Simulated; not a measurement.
# Levels at Γ in cubic silicon carbide from an sp³ tight-binding model

Silicon carbide with space group F-43m is the cubic, zinc-blende form. Its gap is indirect: the valence top lies at Γ, the conduction minimum at the edge of the zone. The levels at Γ therefore do not set the smallest gap. They fix the width of the occupied bands seen in photoemission and the photon energies of direct transitions at the zone centre. We ask how well these levels follow from free-atom energies, the bond length and one number carried over from diamond.

## Two-level problems at Γ

We keep one s and three p orbitals on each atom, treat them as orthogonal, and let only nearest neighbours interact. At Γ all Bloch phases are equal. The four bond directions of a tetrahedron sum to zero, so the s-p couplings cancel, as do those between different p directions. The two s sums are left with the matrix

$$\begin{pmatrix}\varepsilon_s^a & 4V_{ss}\\ 4V_{ss} & \varepsilon_s^c\end{pmatrix},$$

where $a$ denotes C and $c$ denotes Si. Each p direction has a like matrix with coupling $E_{xx}=\tfrac43V_{pp\sigma}+\tfrac83V_{pp\pi}$. With $\delta$ for half the difference of the atomic levels, the separations are

$$\Gamma_{1c}-\Gamma_{1v}=2\sqrt{\delta_s^2+(4V_{ss})^2},\qquad \Gamma_{15c}-\Gamma_{15v}=2\sqrt{\delta_p^2+E_{xx}^2}.$$

The s-s hopping comes from the empty lattice. There the two sites are alike, and the antibonding s level belongs to the ⟨111⟩ plane waves. With $a=4d/\sqrt3$,

$$8|V_{ss}|=\frac{\hbar^2}{2m_0}\,3\left(\frac{2\pi}{a}\right)^2\quad\Rightarrow\quad |V_{ss}|=\frac{9\pi^2}{64}\frac{\hbar^2}{m_0d^2}.$$

This matching yields the $d^{-2}$ law for the s-s hopping. For the p-p coupling the same law is an assumption: $E_{xx}=E_{xx}^0(d_0/d)^2$, with $E_{xx}^0$ taken from diamond.

## The numbers

| quantity | symbol | value | unit | origin |
| --- | --- | --- | --- | --- |
| bond length | $d$ | 1.887 | Å | from the cell |
| s level of C | $\varepsilon_s^a$ | −0.5009 | Ha | tabulated LDA level of the free atom (pymatgen's element data) |
| p level of C | $\varepsilon_p^a$ | −0.1992 | Ha | tabulated LDA level of the free atom (pymatgen's element data) |
| s level of Si | $\varepsilon_s^c$ | −0.3981 | Ha | tabulated LDA level of the free atom (pymatgen's element data) |
| p level of Si | $\varepsilon_p^c$ | −0.1533 | Ha | tabulated LDA level of the free atom (pymatgen's element data) |
| bond length of C | $d_0$ | 1.544 | Å | from the cell |
| separation of the threefold conduction and valence levels at Γ in C | $2E_{xx}^0$ | 5.592 | eV | computed [1] |

[1] Computed: unnamed code, DFT, PBE, plane waves, PAW; PAW set soft_1.

Constants: $\hbar^2/2m_0$ = 3.81 eV Å²; $E_h$ = 27.211 eV.

**The s-like levels.** Since $\hbar^2/m_0$ is twice $\hbar^2/2m_0$,

$$4|V_{ss}|=4\cdot\frac{9\pi^2}{64}\cdot\frac{2\times3.81\ \text{eV Å}^2}{(1.887\ \text{Å})^2}=11.88\ \text{eV},$$

$$\delta_s=\frac{-0.3981+0.5009}{2}\times27.211\ \text{eV}=1.399\ \text{eV},$$

$$\Gamma_{1c}-\Gamma_{1v}=2\sqrt{1.399^2+11.88^2}\ \text{eV}=23.92\ \text{eV}.$$

The atomic difference hardly matters here; the hopping sets the result. A doubt of one part in a thousand in $d$ would move it by two parts in a thousand, about 0.05 eV.

**The p-like levels.**

$$E_{xx}=\frac{5.592\ \text{eV}}{2}\left(\frac{1.544}{1.887}\right)^2=1.872\ \text{eV},$$

$$\delta_p=\frac{-0.1533+0.1992}{2}\times27.211\ \text{eV}=0.6245\ \text{eV},$$

$$\Gamma_{15c}-\Gamma_{15v}=2\sqrt{0.6245^2+1.872^2}\ \text{eV}=3.947\ \text{eV}.$$

The polarity of the valence top is

$$\alpha_p=\frac{0.6245}{3.947/2}=0.32.$$

It is the weight of the state on C less that on Si. This follows because raising $\delta_p$ lifts the Si level and lowers the C level equally, and the valence level then falls at the rate $\alpha_p$.

**Valence width and s-like conduction level.** The mean p level lies above the mean s level by

$$\bar\varepsilon_p-\bar\varepsilon_s=\frac{-0.1992-0.1533+0.5009+0.3981}{2}\times27.211\ \text{eV}=7.435\ \text{eV}.$$

The width runs from the bonding s to the bonding p level:

$$W=\left(7.435-\frac{3.947}{2}+\frac{23.92}{2}\right)\text{eV}=17.42\ \text{eV}.$$

The s-like conduction level then lies above the valence top by

$$E_0=(23.92-17.42)\ \text{eV}=6.500\ \text{eV}.$$

**Free electrons, for contrast.** The cubic edge is $a=4\times1.887/\sqrt3=4.358$ Å, and the primitive cell has the volume $a^3/4=20.69$ Å³. Eight valence electrons in it fill a free-electron band to

$$E_F=3.81\left(\frac{3\pi^2\times8}{20.69}\right)^{2/3}\text{eV}=19.35\ \text{eV}.$$

| step | symbol | value | unit |
| --- | --- | --- | --- |
| four times the s-s hopping | $4∣V_{ss}∣$ | 11.88 | eV |
| half the difference of the s levels | $\delta_s$ | 1.399 | eV |
| separation of the two s-like levels | $\Gamma_{1c} - \Gamma_{1v}$ | 23.92 | eV |
| p-p coupling | $E_{xx}$ | 1.872 | eV |
| half the difference of the p levels | $\delta_p$ | 0.6245 | eV |
| separation of the two p-like levels | $\Gamma_{15c} - \Gamma_{15v}$ | 3.947 | eV |
| valence width at Γ | $W$ | 17.42 | eV |
| s-like conduction level above the valence top | $E_0$ | 6.500 | eV |
| free-electron width for eight electrons a cell | $E_F$ | 19.35 | eV |
| polarity of the p-like valence top | $\alpha_p$ | 0.32 | – |

## Against the Kohn-Sham bands

The reference is a density-functional calculation with the PBE functional at the measured geometry.

| quantity | model | reference value | unit | model less reference |
| --- | --- | --- | --- | --- |
| separation of the s-like levels, against the Kohn-Sham bands | 23.92 | 21.61 (a) | eV | +2.31 (+10.7 %) |
| separation of the p-like levels | 3.947 | 7.306 (a) | eV | −3.36 (−46 %) |
| valence width, tight binding | 17.42 | 15.41 (a) | eV | +2.01 (+13.0 %) |
| valence width, free electrons | 19.35 | 15.41 (a) | eV | +3.94 (+26 %) |
| s-like conduction level | 6.500 | 6.205 (a) | eV | +0.29 |

(a) Full calculation, as in [1].

The s-like separation and the valence width follow from these few inputs to a little over a tenth; the p-like separation misses by nearly half. The gravest fault is one of order. The model puts the p-like conduction level below the s-like one; in the reference the s-like level is the lower. The lowest direct transition at Γ is thus given the wrong character and comes out more than 2 eV too small.

The $d^{-2}$ assumption cannot bear the whole blame for the p-like levels. Their separation can never exceed $2\delta_p+2E_{xx}$. Even with diamond's coupling left unscaled, this bound is about 1.2 eV plus 5.592 eV, roughly 6.8 eV, still short of the reference. With the atomic $\delta_p$, then, no law that weakens the coupling in the longer bond can succeed.

One possible cause, argued here and not shown, is the coupling itself. $V_{pp\sigma}$ and $V_{pp\pi}$ have opposite signs, so $E_{xx}$ is what remains after a partial cancellation. A Si–C pair, with one compact and one extended orbital, need not keep the balance found between two carbon atoms, and a modest change in either term alters the remainder strongly. A difference of the p levels larger in the crystal than in the free atoms would also widen the separation.

The s-like separation is too large by a tenth. Excited s orbitals, which are left out, would push the antibonding level down more than the distant bonding level. Their absence may contribute to the miss, though the hopping, being matched to the empty lattice, may already take in part of their effect.

The close value of $E_0$ rests on cancellation. Inserting the expression for $W$ gives

$$E_0=\tfrac12(\Gamma_{1c}-\Gamma_{1v})+\tfrac12(\Gamma_{15c}-\Gamma_{15v})-(\bar\varepsilon_p-\bar\varepsilon_s).$$

Half the s-like miss adds about 1.2 eV and half the p-like miss removes about 1.7 eV. The remaining 0.8 eV or so comes from a mean p–s distance that is too small in the free atoms. Moreover, semilocal conduction levels lie too low against experiment, so closeness to this reference is not closeness to a measured transition.

In $W$ the p-like miss enters with the other sign and widens the band by the same 1.7 eV. The s-like miss adds about 1.2 eV more, and the short mean p–s distance takes back about 0.8 eV. Even so, the tight-binding width removes about half of the free-electron error.

## Use in an experiment

The valence width can set the energy window of a photoemission scan. A window reaching 20 eV below the valence top covers the estimate and the reference alike. An error of 2 eV is harmless there, and an overestimate costs only some measuring time.

Choosing a light source for direct transitions at Γ is a stricter use, which can bear a few tenths of an electronvolt. The model's lowest transition calls for ultraviolet optics that work in air, whereas the reference points to the edge of the vacuum ultraviolet. For that choice the model should not be used: its p-like level is wrong, and its s-like level is near the reference only by cancellation.

Measured cost of this study's runs, whether or not they are used above (SCF and bands, PBE, 2 atoms, cutoff 420 eV), all on 1 × NVIDIA H100 80GB HBM3 (shared by up to 6 runs) with 3 threads of AMD EPYC 7R13 (Zen 3), shared host:

| formula | k-mesh | wall time |
| --- | --- | --- |
| C | 12×12×12 | 12 s |
| SiC | 10×10×10 | 11 s |

[Starting structures of one or more of these runs were taken from the Crystallography Open Database.]
